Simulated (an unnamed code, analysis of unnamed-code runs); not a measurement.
# Migration in BaLiF3 (Pm-3m): H turning about F, charge +1, part 2 of 3

Aim: the barrier of one jump in BaLiF3 (Pm-3m) at charge +1: H turning about F. The model is a cell of 135 host atoms with 1 H put in; H is the atom that moves.

unnamed code; plane-wave PAW DFT, PBEsol; nudged elastic band between two relaxed defect structures at fixed charge in a uniform background.

So far. Step 2 (Relaxation of the start point, charge +1): Among the atoms that came to bonding distance: F74–H136 1.14 Å (from 1.83). Step 3 (Relaxation of the end point, charge +1): Among the atoms that came to bonding distance: F85–H136 1.14 Å (from 1.83).

### Step 4. Nudged elastic band, charge +1

3 movable images are laid between the ends on a pair-potential path, which keeps atoms from colliding in the first guess. Each image feels the true force across the path and a spring force along it. The highest image is set to climb to the top of the path.

This step: plane-wave PAW DFT, PBEsol; nudged elastic band between two relaxed defect structures at fixed charge in a uniform background.

File qp1_c135k1s.neb/input.yaml:

```yaml
crystal:
  lattice:
    - [11.87583021, 0.0, 0.0]
    - [0.0, 11.87583021, 0.0]
    - [0.0, 0.0, 11.87583021]
  atoms:
    - { symbol: Ba, position: [0.00126456, -0.00026703, 0.00070435] }
    - { symbol: Li, position: [0.1660824, 0.16577578, 0.16552319] }
    - { symbol: F, position: [3.45e-05, 0.16651063, 0.16684294] }
    - { symbol: F, position: [0.16740292, 0.16651042, -0.0005255] }
    - { symbol: F, position: [0.16684093, -0.00026848, 0.16628253] }
    - { symbol: Ba, position: [5.99e-06, -0.00026886, 0.33290489] }
    - { symbol: Li, position: [0.16591917, 0.16595432, 0.49893158] }
    - { symbol: F, position: [-0.00057257, 0.16744053, 0.49976791] }
    - { symbol: F, position: [0.16639907, 0.16659816, 0.33260437] }
    - { symbol: F, position: [0.16608467, -0.00026783, 0.49946891] }
    - { symbol: Ba, position: [0.00128449, -0.00026577, 0.66654609] }
    - { symbol: Li, position: [0.16709233, 0.16593402, 0.83361706] }
    - { symbol: F, position: [0.00147561, 0.16679391, 0.83346299] }
    - { symbol: F, position: [0.16754409, 0.16685882, 0.6660702] }
    - { symbol: F, position: [0.16788162, -0.00026742, 0.83256723] }
    - { symbol: Ba, position: [0.00076877, 0.33337581, 0.00021147] }
    - { symbol: Li, position: [0.16671395, 0.49973355, 0.16615437] }
    - { symbol: F, position: [-0.0011684, 0.49973173, 0.16879294] }
    - { symbol: F, position: [0.16935025, 0.49973128, -0.00173248] }
    - { symbol: F, position: [0.16613654, 0.33310404, 0.16557804] }
    - { symbol: Ba, position: [-0.00083588, 0.33274591, 0.33297785] }
    - { symbol: Li, position: [0.16533006, 0.49973154, 0.49870396] }
    - { symbol: F, position: [-0.0006053, 0.49973009, 0.49805577] }
    - { symbol: F, position: [0.16666115, 0.49973304, 0.33250688] }
    - { symbol: F, position: [0.16602427, 0.33262219, 0.49920196] }
    - { symbol: Ba, position: [0.00220727, 0.33322966, 0.66706485] }
    - { symbol: Li, position: [0.16786313, 0.4997316, 0.83147673] }
    - { symbol: F, position: [0.00060338, 0.49973346, 0.83363017] }
    - { symbol: F, position: [0.16468777, 0.4997344, 0.66550506] }
    - { symbol: F, position: [0.1683776, 0.33351156, 0.83229221] }
    - { symbol: Ba, position: [0.00077008, 0.6660883, 0.00021232] }
    - { symbol: Li, position: [0.16608342, 0.83368481, 0.16552403] }
    - { symbol: F, position: [3.493e-05, 0.83295352, 0.16684223] }
    - { symbol: F, position: [0.16740311, 0.83295471, -0.00052509] }
    - { symbol: F, position: [0.16613422, 0.66635852, 0.16557607] }
    - { symbol: Ba, position: [-0.0008335, 0.66671827, 0.33298143] }
    - { symbol: Li, position: [0.1659225, 0.83350845, 0.49893116] }
    - { symbol: F, position: [-0.00057189, 0.83202426, 0.49977027] }
    - { symbol: F, position: [0.16639902, 0.83286363, 0.33260526] }
    - { symbol: F, position: [0.16602422, 0.66684006, 0.49920202] }
    - { symbol: Ba, position: [0.00221073, 0.66623723, 0.667064] }
    - { symbol: Li, position: [0.1670924, 0.83353118, 0.83362] }
    - { symbol: F, position: [0.00147525, 0.83267045, 0.83346275] }
    - { symbol: F, position: [0.16754716, 0.83260292, 0.66607144] }
    - { symbol: F, position: [0.16837821, 0.66595324, 0.83229662] }
    - { symbol: Ba, position: [0.33346319, -0.00026842, -0.00055324] }
    - { symbol: Li, position: [0.49949214, 0.16595516, 0.16535942] }
    - { symbol: F, position: [0.33316324, 0.16659906, 0.16583933] }
    - { symbol: F, position: [0.50032698, 0.16744734, -0.00113372] }
    - { symbol: F, position: [0.50002306, -0.0002679, 0.16552017] }
    - { symbol: Ba, position: [0.33337742, -0.00027099, 0.33281736] }
    - { symbol: Li, position: [0.49957311, 0.16706011, 0.49901187] }
    - { symbol: F, position: [0.3333548, 0.16626572, 0.49933609] }
    - { symbol: F, position: [0.49989674, 0.16626406, 0.33279457] }
    - { symbol: F, position: [0.50032704, -0.00027004, 0.49976538] }
    - { symbol: Ba, position: [0.33365648, -0.00026955, 0.66588603] }
    - { symbol: Li, position: [0.4992974, 0.16561438, 0.83371447] }
    - { symbol: F, position: [0.33405811, 0.16718387, 0.83220637] }
    - { symbol: F, position: [0.50126382, 0.16654104, 0.66604159] }
    - { symbol: F, position: [0.49971579, -0.00026853, 0.83249728] }
    - { symbol: Ba, position: [0.33353623, 0.3327461, -0.00139356] }
    - { symbol: Li, position: [0.49925877, 0.49973129, 0.1647726] }
    - { symbol: F, position: [0.33306109, 0.49973356, 0.16609401] }
    - { symbol: F, position: [0.49860587, 0.49972893, -0.00116322] }
    - { symbol: F, position: [0.49976079, 0.33262231, 0.16546804] }
    - { symbol: Ba, position: [0.32973772, 0.33014152, 0.32917769] }
    - { symbol: Li, position: [0.47817634, 0.4997293, 0.47762745] }
    - { symbol: F, position: [0.32925656, 0.49972814, 0.50098108] }
    - { symbol: F, position: [0.50151139, 0.49973046, 0.32870026] }
    - { symbol: F, position: [0.49779819, 0.3368222, 0.49723986] }
    - { symbol: Ba, position: [0.33107445, 0.32909624, 0.66518843] }
    - { symbol: Li, position: [0.50401211, 0.49973109, 0.83839403] }
    - { symbol: F, position: [0.33882703, 0.4997281, 0.8227863] }
    - { symbol: F, position: [0.51893193, 0.4997469, 0.65416171] }
    - { symbol: F, position: [0.50260732, 0.33430573, 0.82902214] }
    - { symbol: Ba, position: [0.33354039, 0.66671866, -0.0013914] }
    - { symbol: Li, position: [0.49949179, 0.83350756, 0.16536235] }
    - { symbol: F, position: [0.33316416, 0.83286238, 0.1658398] }
    - { symbol: F, position: [0.50032855, 0.83201938, -0.00113313] }
    - { symbol: F, position: [0.49976313, 0.66683992, 0.16546483] }
    - { symbol: Ba, position: [0.32974401, 0.66931655, 0.32918363] }
    - { symbol: Li, position: [0.49957027, 0.83239385, 0.49900951] }
    - { symbol: F, position: [0.33335314, 0.8332, 0.49933313] }
    - { symbol: F, position: [0.4998917, 0.83319927, 0.3327934] }
    - { symbol: F, position: [0.49778462, 0.66263888, 0.49722806] }
    - { symbol: Ba, position: [0.33107025, 0.67036239, 0.66519954] }
    - { symbol: Li, position: [0.49929753, 0.83385158, 0.83371648] }
    - { symbol: F, position: [0.33405826, 0.83228264, 0.83220797] }
    - { symbol: F, position: [0.50125922, 0.83291235, 0.66604087] }
    - { symbol: F, position: [0.50261587, 0.66515903, 0.8290318] }
    - { symbol: Ba, position: [0.66710586, -0.00026591, 0.00072622] }
    - { symbol: Li, position: [0.83417567, 0.16593316, 0.16653315] }
    - { symbol: F, position: [0.66662951, 0.16685558, 0.16698562] }
    - { symbol: F, position: [0.83402154, 0.16679284, 0.00091584] }
    - { symbol: F, position: [0.83313285, -0.00026805, 0.16732106] }
    - { symbol: Ba, position: [0.66644633, -0.00026969, 0.33309426] }
    - { symbol: Li, position: [0.83427481, 0.16561308, 0.49873662] }
    - { symbol: F, position: [0.66660262, 0.16654262, 0.50070571] }
    - { symbol: F, position: [0.8327656, 0.16718322, 0.33349762] }
    - { symbol: F, position: [0.83305186, -0.00026843, 0.49915525] }
    - { symbol: Ba, position: [0.66628936, -0.00026717, 0.66572985] }
    - { symbol: Li, position: [0.83729129, 0.16337312, 0.83673297] }
    - { symbol: F, position: [0.66806169, 0.1637562, 0.83441657] }
    - { symbol: F, position: [0.83497994, 0.16375213, 0.66750341] }
    - { symbol: F, position: [0.83564279, -0.00026508, 0.83508615] }
    - { symbol: Ba, position: [0.66762428, 0.33322941, 0.00164994] }
    - { symbol: Li, position: [0.83203848, 0.49973104, 0.16730623] }
    - { symbol: F, position: [0.66606172, 0.49973317, 0.16413483] }
    - { symbol: F, position: [0.83419776, 0.49973464, 4.9e-05] }
    - { symbol: F, position: [0.83285172, 0.33351023, 0.16781652] }
    - { symbol: Ba, position: [0.66574811, 0.32909735, 0.33051466] }
    - { symbol: Li, position: [0.83894952, 0.499731, 0.50344901] }
    - { symbol: F, position: [0.65474859, 0.49974449, 0.51830091] }
    - { symbol: F, position: [0.82336155, 0.49972752, 0.33826254] }
    - { symbol: F, position: [0.82959356, 0.33430134, 0.50204879] }
    - { symbol: Ba, position: [0.67564563, 0.3184363, 0.67508322] }
    - { symbol: Li, position: [0.83400558, 0.49972878, 0.83345041] }
    - { symbol: F, position: [0.66786619, 0.49972359, 0.83343572] }
    - { symbol: F, position: [0.83396437, 0.49972163, 0.6673056] }
    - { symbol: F, position: [0.83450219, 0.33137308, 0.83394482] }
    - { symbol: Ba, position: [0.66762349, 0.66623732, 0.00165355] }
    - { symbol: Li, position: [0.83417836, 0.8335311, 0.16653326] }
    - { symbol: F, position: [0.66663067, 0.83260654, 0.16699016] }
    - { symbol: F, position: [0.83402117, 0.83266995, 0.00091581] }
    - { symbol: F, position: [0.83285479, 0.66595345, 0.16781877] }
    - { symbol: Ba, position: [0.66575913, 0.67036025, 0.33051098] }
    - { symbol: Li, position: [0.83427644, 0.83385252, 0.49873679] }
    - { symbol: F, position: [0.6666012, 0.83290972, 0.50069978] }
    - { symbol: F, position: [0.83276879, 0.83228249, 0.33349829] }
    - { symbol: F, position: [0.8296011, 0.66516238, 0.5020585] }
    - { symbol: Ba, position: [0.67565601, 0.68103881, 0.67509458] }
    - { symbol: Li, position: [0.83729348, 0.83609821, 0.83673514] }
    - { symbol: F, position: [0.66806642, 0.83571824, 0.83441796] }
    - { symbol: F, position: [0.83497986, 0.8357229, 0.66750752] }
    - { symbol: F, position: [0.83449808, 0.66809081, 0.83393837] }
    - { symbol: H, position: [0.58738029, 0.49975094, 0.58676489] }
total_charge: 1
basis:
  ecutwfc: 420
  xc_grid: 2
hamiltonian:
  xc: pbesol
kpoints:
  mp_grid: { grid: [1, 1, 1], shift: [0.25, 0.25, 0.25] }
scf:
  occupations: { method: fixed }
  max_iter: 150
output:
  forces: true
neb:
  images: 3
  f_tol: 0.04
  climbing: true
  initial_path: idpp
  max_iterations: 45
  order_check: false
  final_atoms:
    - { symbol: Ba, position: [0.00122652, 0.00065161, -0.00023114] }
    - { symbol: Li, position: [0.16606332, 0.16551374, 0.16578416] }
[... 64 atom lines left out ...]
    - { symbol: Li, position: [0.47818573, 0.47769347, 0.49986443] }
[... 1 atom line left out ...]
    - { symbol: F, position: [0.49785355, 0.49738309, 0.33685551] }
    - { symbol: F, position: [0.50130819, 0.32868375, 0.49969085] }
[... 3 atom lines left out ...]
    - { symbol: F, position: [0.49805006, 0.49719236, 0.66267572] }
[... 10 atom lines left out ...]
    - { symbol: F, position: [0.51943539, 0.65391405, 0.49984219] }
[... 26 atom lines left out ...]
    - { symbol: Li, position: [0.83896231, 0.50332243, 0.49973801] }
    - { symbol: F, position: [0.65509289, 0.51782632, 0.49973235] }
[... 2 atom lines left out ...]
    - { symbol: Ba, position: [0.66587905, 0.3304052, 0.67046543] }
[... 9 atom lines left out ...]
    - { symbol: Ba, position: [0.67548849, 0.67497262, 0.31848547] }
[... 3 atom lines left out ...]
    - { symbol: F, position: [0.83373534, 0.66718982, 0.49976735] }
    - { symbol: Ba, position: [0.67557838, 0.67496502, 0.68107504] }
[... 4 atom lines left out ...]
    - { symbol: H, position: [0.58788621, 0.5862725, 0.49979123] }
```

Run with:

```console
$ dft run input.yaml --threads 32 --pin off --max-ram 84787MiB --backend cuda --events-out ev --progress --plain --runs-dir out --max-vram 78GiB
```

Numbers of over 12 decimals in the logs are rounded to 6 here.

The program printed:

```text
[...]
Warning: neb: disabling space-group detection — the band's intermediate images generally break the endpoint symmetry, so the full k-mesh is solved, and no spatial operation symmetrises the density, except that a semilocal band can use its path's symmetry [...]
[...]
parallel-image band execution: 3 concurrent image workers
NEB image 0
[...]
Crystal: 136 atoms, lattice volume = 1674.912 Å³
Basis set: ecut = 420 eV, 32675 PW (Γ), exchange–correlation on 160×160×160 points (8 copies of the dense FFT grid, shifted against one another)
Bands: 595, of which v1, the nominal top of the filled ones, is band 459 counted from 1 (458 counted from 0)
Symmetry: 1 space group operations
k-points: 1
[...]
SCF iter   1: F=—  HF=-228880.293536 eV  |F-HF|=—  |Δ(HF+E_count)|=         —  Δρ=1.22e-2  dr2=1.61e0  ethr=1.77e-3  ⟨swp⟩=5.0  Hψ=2042  notcnv=0  defer=134
[...]
SCF iter   2: F=—  HF=-228879.826500 eV  |F-HF|=—  |Δ(HF+E_count)|=   4.67e-1  Δρ=2.54e-3  dr2=4.46e-2  ethr=1.75e-4  ⟨swp⟩=2.0  Hψ=991  notcnv=0  defer=134
[...]
SCF iter  10: F=-228879.818049 eV  HF=-228879.818049 eV  |F-HF|=5.76e-9  |Δ(HF+E_count)|=   2.44e-8  Δρ=9.51e-7  dr2=9.39e-9  ethr=1.09e-11  ⟨swp⟩=4.0  Hψ=1958  notcnv=0
SCF 1 converged in 10 iterations: F = -228879.818049 eV  dr2 = 9.39e-9
[...]
NSCF: frozen V_eff on 1 k-points
NEB image 4
[...]
SCF 2 converged in 9 iterations: F = -228879.817891 eV  dr2 = 9.90e-8
[...]
NEB end point (image 0): max|allowed force component| = 1.621e-3 eV/Å (the criterion of neb.relax_end_points is 1.000e-2)
NEB end point (image 4): max|allowed force component| = 7.439e-3 eV/Å (the criterion of neb.relax_end_points is 1.000e-2)
NEB image 1
[...]
SCF 3 converged in 10 iterations: F = -228879.286584 eV  dr2 = 7.44e-9
NEB image 2
[...]
SCF 4 converged in 9 iterations: F = -228878.888671 eV  dr2 = 8.51e-8
[...]
SCF 5 converged in 10 iterations: F = -228879.285851 eV  dr2 = 7.34e-9
[...]
SCF 6 converged in 9 iterations: F = -228879.417873 eV  dr2 = 1.57e-8
[...]
SCF 7 converged in 9 iterations: F = -228879.133250 eV  dr2 = 1.31e-8
[...]
SCF 8 converged in 9 iterations: F = -228879.414823 eV  dr2 = 1.57e-8
[...]
SCF 9 converged in 9 iterations: F = -228879.614454 eV  dr2 = 1.20e-8
[...]
SCF 10 converged in 9 iterations: F = -228879.352327 eV  dr2 = 1.57e-8
[...]
SCF 11 converged in 9 iterations: F = -228879.611260 eV  dr2 = 1.22e-8
[...]
SCF 12 converged in 8 iterations: F = -228879.646393 eV  dr2 = 1.24e-8
[...]
SCF 13 converged in 8 iterations: F = -228879.374033 eV  dr2 = 1.48e-8
[...]
SCF 14 converged in 8 iterations: F = -228879.643846 eV  dr2 = 2.08e-8
[...]
SCF 15 converged in 8 iterations: F = -228879.670127 eV  dr2 = 2.05e-8
[...]
SCF 16 converged in 7 iterations: F = -228879.381628 eV  dr2 = 9.83e-9
[...]
SCF 17 converged in 8 iterations: F = -228879.666957 eV  dr2 = 2.14e-8
[...]
SCF 18 converged in 7 iterations: F = -228879.676529 eV  dr2 = 1.15e-8
[...]
SCF 19 converged in 7 iterations: F = -228879.383776 eV  dr2 = 1.30e-8
[...]
SCF 20 converged in 7 iterations: F = -228879.673370 eV  dr2 = 1.09e-8
[...]
SCF 21 converged in 7 iterations: F = -228879.683192 eV  dr2 = 8.59e-9
[...]
SCF 22 converged in 7 iterations: F = -228879.384622 eV  dr2 = 7.96e-9
[...]
SCF 23 converged in 7 iterations: F = -228879.679495 eV  dr2 = 8.46e-9
[...]
SCF converged after 7 iterations
[...]
- { symbol: F, position: [0.500064, 0.665884, 0.166332] }
    - { symbol: Ba, position: [0.330284, 0.666628, 0.329388] }
    - { symbol: Li, position: [0.502861, 0.833063, 0.500641] }
    - { symbol: F, position: [0.336814, 0.826400, 0.499804] }
    - { symbol: F, position: [0.500910, 0.829582, 0.334663] }
    - { symbol: F, position: [0.514518, 0.652403, 0.503062] }
    - { symbol: Ba, position: [0.333655, 0.666908, 0.666925] }
    - { symbol: Li, position: [0.499028, 0.834589, 0.834610] }
    - { symbol: F, position: [0.334243, 0.832433, 0.832459] }
    - { symbol: F, position: [0.502013, 0.831955, 0.666515] }
    - { symbol: F, position: [0.502012, 0.666489, 0.831969] }
    - { symbol: Ba, position: [0.667016, 0.000503, 0.000529] }
    - { symbol: Li, position: [0.834190, 0.165911, 0.165935] }
    - { symbol: F, position: [0.666408, 0.166567, 0.166587] }
    - { symbol: F, position: [0.833363, 0.167401, 0.000194] }
    - { symbol: F, position: [0.833357, 0.000166, 0.167421] }
    - { symbol: Ba, position: [0.666878, -0.000112, 0.333659] }
    - { symbol: Li, position: [0.832739, 0.167003, 0.499561] }
    - { symbol: F, position: [0.665800, 0.165836, 0.499749] }
    - { symbol: F, position: [0.832557, 0.167436, 0.333409] }
    - { symbol: F, position: [0.833718, 0.000330, 0.499682] }
    - { symbol: Ba, position: [0.666949, 0.002375, 0.666057] }
    - { symbol: Li, position: [0.835088, 0.165816, 0.834658] }
    - { symbol: F, position: [0.666840, 0.166520, 0.833148] }
    - { symbol: F, position: [0.833243, 0.166748, 0.666599] }
    - { symbol: F, position: [0.834782, 0.001005, 0.834198] }
    - { symbol: Ba, position: [0.666877, 0.333635, -8.35836714113012e-5] }
    - { symbol: Li, position: [0.832736, 0.499536, 0.167029] }
    - { symbol: F, position: [0.665798, 0.499720, 0.165835] }
    - { symbol: F, position: [0.833720, 0.499664, 0.000352] }
    - { symbol: F, position: [0.832564, 0.333385, 0.167458] }
    - { symbol: Ba, position: [0.665567, 0.327889, 0.327916] }
    - { symbol: Li, position: [0.842491, 0.501922, 0.501949] }
    - { symbol: F, position: [0.660537, 0.505842, 0.505904] }
    - { symbol: F, position: [0.826253, 0.500613, 0.336854] }
    - { symbol: F, position: [0.826288, 0.336823, 0.500657] }
    - { symbol: Ba, position: [0.668744, 0.327452, 0.671899] }
    - { symbol: Li, position: [0.834138, 0.499784, 0.833852] }
    - { symbol: F, position: [0.667602, 0.501262, 0.834262] }
    - { symbol: F, position: [0.831507, 0.501724, 0.666239] }
    - { symbol: F, position: [0.833181, 0.333199, 0.832906] }
    - { symbol: Ba, position: [0.666950, 0.666031, 0.002401] }
    - { symbol: Li, position: [0.835083, 0.834626, 0.165846] }
    - { symbol: F, position: [0.666837, 0.833117, 0.166562] }
    - { symbol: F, position: [0.834767, 0.834152, 0.001034] }
    - { symbol: F, position: [0.833242, 0.666568, 0.166789] }
    - { symbol: Ba, position: [0.668731, 0.671864, 0.327489] }
    - { symbol: Li, position: [0.834132, 0.833826, 0.499807] }
    - { symbol: F, position: [0.667601, 0.834249, 0.501281] }
    - { symbol: F, position: [0.833193, 0.832885, 0.333225] }
    - { symbol: F, position: [0.831475, 0.666212, 0.501751] }
    - { symbol: Ba, position: [0.676006, 0.680814, 0.680834] }
    - { symbol: Li, position: [0.837898, 0.837305, 0.837332] }
    - { symbol: F, position: [0.668222, 0.836221, 0.836234] }
    - { symbol: F, position: [0.835474, 0.835953, 0.668537] }
    - { symbol: F, position: [0.835471, 0.668514, 0.835964] }
    - { symbol: H, position: [0.594290, 0.543101, 0.543166] }
```

The job ended after 18 s (1 × NVIDIA GB200 with 32 threads of Arm Neoverse V2, shared host; peak memory 2.8 GiB; 64 s of CPU time).

The column dr2 measures how far the density is from self-consistency, as an energy; F and HF (Harris–Foulkes) agree once it is small.

The path, image by image:

| image | path (Å) | energy (eV) | H136: x, y, z (Å) |
| --- | --- | --- | --- |
| 0 | 0.000 | 0.0000 | 6.976, 5.935, 6.968 |
| 1 | 0.480 | 0.1349 | 7.046, 6.159, 6.731 |
| 2 | 0.961 | 0.4334 | 7.058, 6.450, 6.451 |
| 3 | 1.436 | 0.1386 | 7.047, 6.728, 6.163 |
| 4 | 1.912 | 0.0002 | 6.982, 6.962, 5.935 |

This step gave:

| Item | Value |
| --- | --- |
| free energy | -228879.3846 eV |
| barrier forward | 0.4334 eV |
| barrier backward | 0.4333 eV |
| end less start | 1.58e-4 eV |
| hop length | 1.457 Å |

Track of the atom that was set to move:

| image | x (Å) | y (Å) | z (Å) | nearest neighbour | distance (Å) |
| --- | --- | --- | --- | --- | --- |
| 0 | 6.976 | 5.935 | 6.968 | F | 1.141 |
| 1 | 7.046 | 6.159 | 6.731 | F | 1.069 |
| 2 | 7.058 | 6.45 | 6.451 | F | 1.005 |
| 3 | 7.047 | 6.728 | 6.163 | F | 1.068 |
| 4 | 6.982 | 6.962 | 5.935 | F | 1.139 |

The band met its tolerance of 0.04 eV/Å after 7 iterations, with image 2 on top (the start counts as 0). H136, which moves farthest between the ends, has 2 F at 1.14 Å nearest at the start and 1 F at 1.01 Å at the top.

(Part 2 of 3 ends here.)

[Logs are printed without paths, hosts, clocks, repeated set-up lines and the standing remarks that a program may print on its own settings, such as how far it seeks lower states.]

[Hosts, paths, dates, database ids (printed as entryN), source tags and the programs' standing remarks are cut or masked in the printed files.]
